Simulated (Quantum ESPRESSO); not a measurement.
# AlAs under biaxial strain, [001] free, part 3 of 4

How do the gap, the valleys and the masses of AlAs change in a film strained to its substrate, grown along [001]? The cell was relaxed beforehand at this level; its volume lies 3.6 % over that of the starting entry.

Quantum ESPRESSO 7.5; DFT PBE, scalar-relativistic, plane waves, PseudoDojo norm-conserving pseudopotentials, table sr-pbe-0.4.1-standard.

So far, gap (eV): step 4 (band edges, strain +0 %) 1.49; step 6 (strain -0.005) 1.45; step 8 (strain 0.005) 1.44; step 10 (strain -0.01) 1.41; step 12 (strain 0.01) 1.39.

### Step 14. Band edges, strain -1.5 %

bands.in

```
&control
  verbosity = 'high'
   calculation = 'bands'
   prefix = 'x'
   outdir = './tmp'
   pseudo_dir = './pseudo'
/
&system
  nbnd = 17
   ibrav = 0
   nat = 2
   ntyp = 2
   ecutwfc = 84.0
   occupations = 'smearing'
   smearing = 'gaussian'
   degauss = 0.001
/
&electrons
  diago_full_acc = .true.
  diago_thr_init = 1.0d-9
   conv_thr = 1.0d-10
   mixing_beta = 0.7
   electron_maxstep = 100
/
ATOMIC_SPECIES
 Al     26.9815  Al.upf
 As     74.9216  As.upf
CELL_PARAMETERS angstrom
     0.000000000    2.820777918    2.904164201
     2.820777918    0.000000000    2.904164201
     2.820777918    2.820777918    0.000000000
ATOMIC_POSITIONS crystal
 Al     0.000000000   0.000000000   0.000000000
 As     0.750000000   0.750000000   0.750000000
K_POINTS crystal
 265
   0.000000000  0.500000000  0.500000000 1
   0.000000000  0.517957630  0.517957630 1
   0.017957630  0.500000000  0.517957630 1
   0.018488484  0.518488484  0.500000000 1
   0.012697962  0.512697962  0.525395924 1
  -0.012697962  0.512697962  0.500000000 1
   0.013073332  0.525771294  0.512697962 1
  -0.013073332  0.499624630  0.512697962 1
      [... 257 more points cut here ...]
```

Run with:

```sh
OMP_NUM_THREADS=1 mpirun -n 4 pw.x -nk 4 -in bands.in > bands.out
```

The program printed:

```text
[banner, memory and clock lines left out]
Program PWSCF v.7.5

     Atomic positions and unit cell read from directory:
     ./tmp/x.save/

     Message from routine setup:
     using ibrav=0 with symmetry is DISCOURAGED, use correct ibrav instead

     G-vector sticks info

     bravais-lattice index     =            0
     lattice parameter (alat)  =       7.6507  a.u.
     unit-cell volume          =     311.8786 (a.u.)^3
     number of atoms/cell      =            2
     number of atomic types    =            2
     number of electrons       =        18.00
[...]
k = 0.7434 0.0000-0.0000 (  4054 PWs)   bands (ev):

   -28.1542 -28.1519 -28.1456 -28.1443 -28.1377  -3.5418   1.0157   4.1094
[...]
19.2124

          k = 0.7176 0.0258 0.0000 (  4056 PWs)   bands (ev):

[...]
19.2898

          k = 0.7176 0.0000 0.0258 (  4054 PWs)   bands (ev):

[...]
19.4020

     [... levels at further points cut ...]
          k = 0.0399-0.0399-0.0298 (  4042 PWs)   bands (ev):

   -28.1535 -28.1534 -28.1476 -28.1449 -28.1374  -5.4393   5.9397   6.2095
     6.3288   8.4654  10.5543  10.5926  10.6769  14.9174  15.2427  15.3685
    17.3179

     XML data file, pseudopotentials, collected wavefunctions
```

It took 50 s on 4 MPI ranks of Arm Neoverse V2, shared host; peak memory 0.14 GiB.

Principal masses from central differences at 0.008 and 0.03 1/Å; none where several bands meet, where no mass tensor could be fitted or where the gap at the point is too small for a parabola; 0.04 and 0.08 1/Å away from Γ, extrapolated to zero step, since the plane-wave count jumps with k; further search points (duplicates, points on the flank of a listed extremum, points without a mass tensor) are left out. Band extrema:

```
      band        point   k1   k2   k3  valleys in the zone  degeneracy  E - E_VBM (eV)  direct gap there (eV)  m1 (m_e)  m2 (m_e)  m3 (m_e)  DOS mass of one valley (m_e)  conductivity mass (m_e)  non-parabolicity (1/eV)
conduction  (0,0.5,0.5)    0  0.5  0.5                    2           1           1.373                  3.615     0.243     0.249     0.889                         0.377                    0.324                        -
conduction  (0.5,0.5,0)  0.5  0.5    0                    1           1           1.515                  3.564     0.231     0.231     0.856                         0.357                    0.305                        -
conduction            Γ    0    0    0                    1           1           1.839                  1.839     0.107     0.107     0.108                         0.107                    0.107                     0.66
   valence            Γ    0    0    0                    1           2               0                  1.839         -         -         -                             -                        -                        -
```

The gap is 1.373 eV, -122 meV against the first member of the series.

### Step 15. Cell, strain +1.5 %

The cell differs from the one that the last finished run ended in (c 3.989 → 4.111 Å, α 60.5 → 59.5°, β 60.5 → 59.5°, γ 59.0 → 61.0°; other edges change by under 0.2 %).

scf.in

```
&control
   calculation = 'scf'
   prefix = 'x'
   outdir = './tmp'
   pseudo_dir = './pseudo'
   tprnfor = .true.
   tstress = .true.
/
&system
   ibrav = 0
   nat = 2
   ntyp = 2
   ecutwfc = 84.0
   occupations = 'smearing'
   smearing = 'gaussian'
   degauss = 0.001
/
&electrons
   conv_thr = 1.0d-10
   mixing_beta = 0.7
   electron_maxstep = 100
/
ATOMIC_SPECIES
 Al     26.9815  Al.upf
 As     74.9216  As.upf
CELL_PARAMETERS angstrom
     0.000000000    2.906689936    2.823303653
     2.906689936    0.000000000    2.823303653
     2.906689936    2.906689936    0.000000000
ATOMIC_POSITIONS crystal
 Al     0.000000000   0.000000000   0.000000000
 As     0.750000000   0.750000000   0.750000000
K_POINTS automatic
 6 6 6 0 0 0
```

Run with:

```sh
OMP_NUM_THREADS=1 mpirun -n 4 pw.x -nk 4 -in scf.in > scf.out
```

The program printed:

```text
[banner, memory and clock lines left out]
Program PWSCF v.7.5

     Message from routine setup:
     using ibrav=0 with symmetry is DISCOURAGED, use correct ibrav instead

     G-vector sticks info

     bravais-lattice index     =            0
     lattice parameter (alat)  =       7.6574  a.u.
     unit-cell volume          =     321.9449 (a.u.)^3
     number of atoms/cell      =            2
     number of atomic types    =            2
[...]
Total force =     0.000000     Total SCF correction =     0.000000

     Computing stress (Cartesian axis) and pressure

          total   stress  (Ry/bohr**3)                   (kbar)     P=      -10.10
  -0.00010333   0.00000000  -0.00000000          -15.20        0.00       -0.00
   0.00000000  -0.00010333  -0.00000000            0.00      -15.20       -0.00
  -0.00000000   0.00000000   0.00000075           -0.00        0.00        0.11

     XML data file, charge density, pseudopotentials, collected wavefunctions
[key lines of the parts left out:]
!    total energy              =    -216.83934797 Ry
the Fermi energy is     6.4227 ev
convergence has been achieved in   9 iterations
```

The job ended after 8 s (4 MPI ranks; peak memory 0.14 GiB; 31 s of CPU time).

With a free strain of -1.41 %, built into this cell, the stress on the free axis is gone.

### Step 16. Band edges, strain +1.5 %

bands.in

```
&control
  verbosity = 'high'
   calculation = 'bands'
   prefix = 'x'
   outdir = './tmp'
   pseudo_dir = './pseudo'
/
&system
  nbnd = 17
   ibrav = 0
   nat = 2
   ntyp = 2
   ecutwfc = 84.0
   occupations = 'smearing'
   smearing = 'gaussian'
   degauss = 0.001
/
&electrons
  diago_full_acc = .true.
  diago_thr_init = 1.0d-9
   conv_thr = 1.0d-10
   mixing_beta = 0.7
   electron_maxstep = 100
/
ATOMIC_SPECIES
 Al     26.9815  Al.upf
 As     74.9216  As.upf
CELL_PARAMETERS angstrom
     0.000000000    2.906689936    2.823303653
     2.906689936    0.000000000    2.823303653
     2.906689936    2.906689936    0.000000000
ATOMIC_POSITIONS crystal
 Al     0.000000000   0.000000000   0.000000000
 As     0.750000000   0.750000000   0.750000000
K_POINTS crystal
 265
   0.000000000  0.500000000  0.500000000 1
   0.000000000  0.518504563  0.518504563 1
   0.018504563  0.500000000  0.518504563 1
   0.017973709  0.517973709  0.500000000 1
   0.013084702  0.513084702  0.526169404 1
  -0.013084702  0.513084702  0.500000000 1
   0.012709332  0.525794034  0.513084702 1
  -0.012709332  0.500375370  0.513084702 1
      [... 257 more points cut here ...]
```

Run with:

```sh
OMP_NUM_THREADS=1 mpirun -n 4 pw.x -nk 4 -in bands.in > bands.out
```

The program printed:

```text
[banner, memory and clock lines left out]
Program PWSCF v.7.5

     Atomic positions and unit cell read from directory:
     ./tmp/x.save/

     Message from routine setup:
     using ibrav=0 with symmetry is DISCOURAGED, use correct ibrav instead

     G-vector sticks info

     bravais-lattice index     =            0
     lattice parameter (alat)  =       7.6574  a.u.
     unit-cell volume          =     321.9449 (a.u.)^3
     number of atoms/cell      =            2
     number of atomic types    =            2
     number of electrons       =        18.00
[...]
k = 0.7228 0.0000 0.0000 (  4182 PWs)   bands (ev):

   -28.4919 -28.4886 -28.4863 -28.4840 -28.4771  -3.8668   0.6611   3.9649
[...]
18.6453

          k = 0.6970 0.0258-0.0000 (  4186 PWs)   bands (ev):

[...]
18.8076

          k = 0.6970 0.0000 0.0258 (  4182 PWs)   bands (ev):

[...]
18.6596

     [... levels at further points cut ...]
          k = 0.0286-0.0286-0.0298 (  4189 PWs)   bands (ev):

   -28.4932 -28.4880 -28.4880 -28.4840 -28.4774  -5.6185   5.6982   5.8945
     5.9979   7.8052  10.1492  10.2182  10.2199  14.5560  14.6749  15.0247
    17.0203

     XML data file, pseudopotentials, collected wavefunctions
```

Run time: 53 s. Hardware: 4 MPI ranks; peak memory 0.14 GiB; 3.5 min of CPU time.

Principal masses from central differences at 0.008 and 0.03 1/Å; none where several bands meet, where no mass tensor could be fitted or where the gap at the point is too small for a parabola; 0.04 and 0.08 1/Å away from Γ, extrapolated to zero step, since the plane-wave count jumps with k; further search points (duplicates, points on the flank of a listed extremum, points without a mass tensor) are left out. Band extrema:

```
      band        point   k1   k2   k3  valleys in the zone  degeneracy  E - E_VBM (eV)  direct gap there (eV)  m1 (m_e)  m2 (m_e)  m3 (m_e)  DOS mass of one valley (m_e)  conductivity mass (m_e)  non-parabolicity (1/eV)
conduction  (0,0.5,0.5)    0  0.5  0.5                    2           1           1.476                  3.562     0.237     0.242     0.898                         0.372                    0.317                        -
conduction  (0.5,0.5,0)  0.5  0.5    0                    1           1           1.344                  3.617     0.256     0.256     0.987                         0.401                     0.34                        -
conduction            Γ    0    0    0                    1           1           1.556                  1.556    0.0955     0.098     0.098                        0.0971                   0.0971                     0.72
   valence            Γ    0    0    0                    1           1               0                  1.556       0.1     0.482     0.482                         0.285                    0.212                      7.1
```

The gap is 1.344 eV, -150 meV against the first member of the series.

### Step 17. Cell, strain -2 %

The cell differs from the one that the last finished run ended in (c 4.111 → 3.969 Å, α 59.5 → 60.6°, β 59.5 → 60.6°, γ 61.0 → 58.7°; other edges change by under 0.2 %).

Changes to scf.in since step 15:

```diff
@@ -26,5 +26,5 @@
 CELL_PARAMETERS angstrom
-     0.000000000    2.906689936    2.823303653
-     2.906689936    0.000000000    2.823303653
-     2.906689936    2.906689936    0.000000000
+     0.000000000    2.806459248    2.917028600
+     2.806459248    0.000000000    2.917028600
+     2.806459248    2.806459248    0.000000000
 ATOMIC_POSITIONS crystal
```

Run with:

```sh
OMP_NUM_THREADS=1 mpirun -n 4 pw.x -nk 4 -in scf.in > scf.out
```

The program printed:

```text
[banner, memory and clock lines left out]
Program PWSCF v.7.5

     Message from routine setup:
     using ibrav=0 with symmetry is DISCOURAGED, use correct ibrav instead

     G-vector sticks info

     bravais-lattice index     =            0
     lattice parameter (alat)  =       7.6494  a.u.
     unit-cell volume          =     310.0879 (a.u.)^3
     number of atoms/cell      =            2
     number of atomic types    =            2
[...]
Total force =     0.000000     Total SCF correction =     0.000000

     Computing stress (Cartesian axis) and pressure

          total   stress  (Ry/bohr**3)                   (kbar)     P=       15.43
   0.00015729   0.00000000   0.00000000           23.14        0.00        0.00
   0.00000000   0.00015729  -0.00000000            0.00       23.14       -0.00
  -0.00000000  -0.00000000   0.00000017           -0.00       -0.00        0.03

     XML data file, charge density, pseudopotentials, collected wavefunctions
[key lines of the parts left out:]
!    total energy              =    -216.83886053 Ry
the Fermi energy is     7.0915 ev
convergence has been achieved in   8 iterations
```

Run time: 7.7 s. Hardware: 4 MPI ranks; peak memory 0.14 GiB.

With a free strain of +1.86 %, built into this cell, the stress on the free axis is gone.

### Step 18. Band edges, strain -2 %

bands.in

```
&control
  verbosity = 'high'
   calculation = 'bands'
   prefix = 'x'
   outdir = './tmp'
   pseudo_dir = './pseudo'
/
&system
  nbnd = 17
   ibrav = 0
   nat = 2
   ntyp = 2
   ecutwfc = 84.0
   occupations = 'smearing'
   smearing = 'gaussian'
   degauss = 0.001
/
&electrons
  diago_full_acc = .true.
  diago_thr_init = 1.0d-9
   conv_thr = 1.0d-10
   mixing_beta = 0.7
   electron_maxstep = 100
/
ATOMIC_SPECIES
 Al     26.9815  Al.upf
 As     74.9216  As.upf
CELL_PARAMETERS angstrom
     0.000000000    2.806459248    2.917028600
     2.806459248    0.000000000    2.917028600
     2.806459248    2.806459248    0.000000000
ATOMIC_POSITIONS crystal
 Al     0.000000000   0.000000000   0.000000000
 As     0.750000000   0.750000000   0.750000000
K_POINTS crystal
 265
   0.000000000  0.500000000  0.500000000 1
   0.000000000  0.517866474  0.517866474 1
   0.017866474  0.500000000  0.517866474 1
   0.018570381  0.518570381  0.500000000 1
   0.012633505  0.512633505  0.525267011 1
  -0.012633505  0.512633505  0.500000000 1
   0.013131242  0.525764747  0.512633505 1
  -0.013131242  0.499502263  0.512633505 1
      [... 257 more points cut here ...]
```

Run with:

```sh
OMP_NUM_THREADS=1 mpirun -n 4 pw.x -nk 4 -in bands.in > bands.out
```

The program printed:

```text
[banner, memory and clock lines left out]
Program PWSCF v.7.5

     Atomic positions and unit cell read from directory:
     ./tmp/x.save/

     Message from routine setup:
     using ibrav=0 with symmetry is DISCOURAGED, use correct ibrav instead

     G-vector sticks info

     bravais-lattice index     =            0
     lattice parameter (alat)  =       7.6494  a.u.
     unit-cell volume          =     310.0879 (a.u.)^3
     number of atoms/cell      =            2
     number of atomic types    =            2
     number of electrons       =        18.00
[...]
k = 0.7469 0.0000 0.0000 (  4038 PWs)   bands (ev):

   -28.0919 -28.0896 -28.0823 -28.0811 -28.0732  -3.4805   1.0808   4.1402
[...]
19.4232

          k = 0.7212 0.0258 0.0000 (  4036 PWs)   bands (ev):

[...]
19.2705

          k = 0.7212 0.0000 0.0258 (  4032 PWs)   bands (ev):

[...]
19.5070

     [... levels at further points cut ...]
          k = 0.0400-0.0400-0.0298 (  4008 PWs)   bands (ev):

   -28.0911 -28.0911 -28.0833 -28.0829 -28.0729  -5.4068   5.9956   6.2637
     6.4108   8.5666  10.6200  10.6643  10.7680  14.8999  15.3384  15.5273
    17.2747

     XML data file, pseudopotentials, collected wavefunctions
```

Run time: 49 s. Hardware: 4 MPI ranks; peak memory 0.14 GiB.

Principal masses from central differences at 0.008 and 0.03 1/Å; none where several bands meet, where no mass tensor could be fitted or where the gap at the point is too small for a parabola; 0.04 and 0.08 1/Å away from Γ, extrapolated to zero step, since the plane-wave count jumps with k; further search points (duplicates, points on the flank of a listed extremum, points without a mass tensor) are left out. Band extrema:

```
      band        point   k1   k2   k3  valleys in the zone  degeneracy  E - E_VBM (eV)  direct gap there (eV)  m1 (m_e)  m2 (m_e)  m3 (m_e)  DOS mass of one valley (m_e)  conductivity mass (m_e)  non-parabolicity (1/eV)
conduction  (0,0.5,0.5)    0  0.5  0.5                    2           1           1.331                  3.623     0.243      0.25     0.887                         0.378                    0.325                        -
conduction  (0.5,0.5,0)  0.5  0.5    0                    1           1           1.521                  3.557     0.227     0.227     0.849                         0.352                      0.3                        -
conduction            Γ    0    0    0                    1           1           1.861                  1.861     0.108     0.108      0.11                         0.109                    0.109                     0.66
   valence            Γ    0    0    0                    1           2               0                  1.861         -         -         -                             -                        -                        -
```

The gap is 1.331 eV, -164 meV against the first member of the series.

### Step 19. Cell, strain +2 %

The cell differs from the one that the last finished run ended in (c 3.969 → 4.131 Å, α 60.6 → 59.4°, β 60.6 → 59.4°, γ 58.7 → 61.3°; other edges change by under 0.2 %).

Changes to scf.in since step 17:

```diff
@@ -26,5 +26,5 @@
 CELL_PARAMETERS angstrom
-     0.000000000    2.806459248    2.917028600
-     2.806459248    0.000000000    2.917028600
-     2.806459248    2.806459248    0.000000000
+     0.000000000    2.921008606    2.809826896
+     2.921008606    0.000000000    2.809826896
+     2.921008606    2.921008606    0.000000000
 ATOMIC_POSITIONS crystal
```

Run with:

```sh
OMP_NUM_THREADS=1 mpirun -n 4 pw.x -nk 4 -in scf.in > scf.out
```

The program printed:

```text
[banner, memory and clock lines left out]
Program PWSCF v.7.5

     Message from routine setup:
     using ibrav=0 with symmetry is DISCOURAGED, use correct ibrav instead

     G-vector sticks info

     bravais-lattice index     =            0
     lattice parameter (alat)  =       7.6592  a.u.
     unit-cell volume          =     323.5727 (a.u.)^3
     number of atoms/cell      =            2
     number of atomic types    =            2
[...]
Total force =     0.000000     Total SCF correction =     0.000000

     Computing stress (Cartesian axis) and pressure

          total   stress  (Ry/bohr**3)                   (kbar)     P=      -13.36
  -0.00013625  -0.00000000   0.00000000          -20.04       -0.00        0.00
  -0.00000000  -0.00013625  -0.00000000           -0.00      -20.04       -0.00
  -0.00000000  -0.00000000  -0.00000000           -0.00       -0.00       -0.00

     XML data file, charge density, pseudopotentials, collected wavefunctions
[key lines of the parts left out:]
!    total energy              =    -216.83896760 Ry
the Fermi energy is     6.3737 ev
convergence has been achieved in   8 iterations
```

Elapsed: 7.3 s, on 4 MPI ranks; peak memory 0.14 GiB; 29 s of CPU time.

With a free strain of -1.88 %, built into this cell, the stress on the free axis is gone.

[end of part 3 of 4]

[Launcher and loader lines and one remark on files are left out of these logs.]

[Logs are printed without paths, hosts, clocks, repeated set-up lines and the standing remarks that a program may print on its own settings, such as how far it seeks lower states.]

[Hosts, paths, dates, database ids (printed as entryN), source tags and the programs' standing remarks are cut or masked in the printed files.]
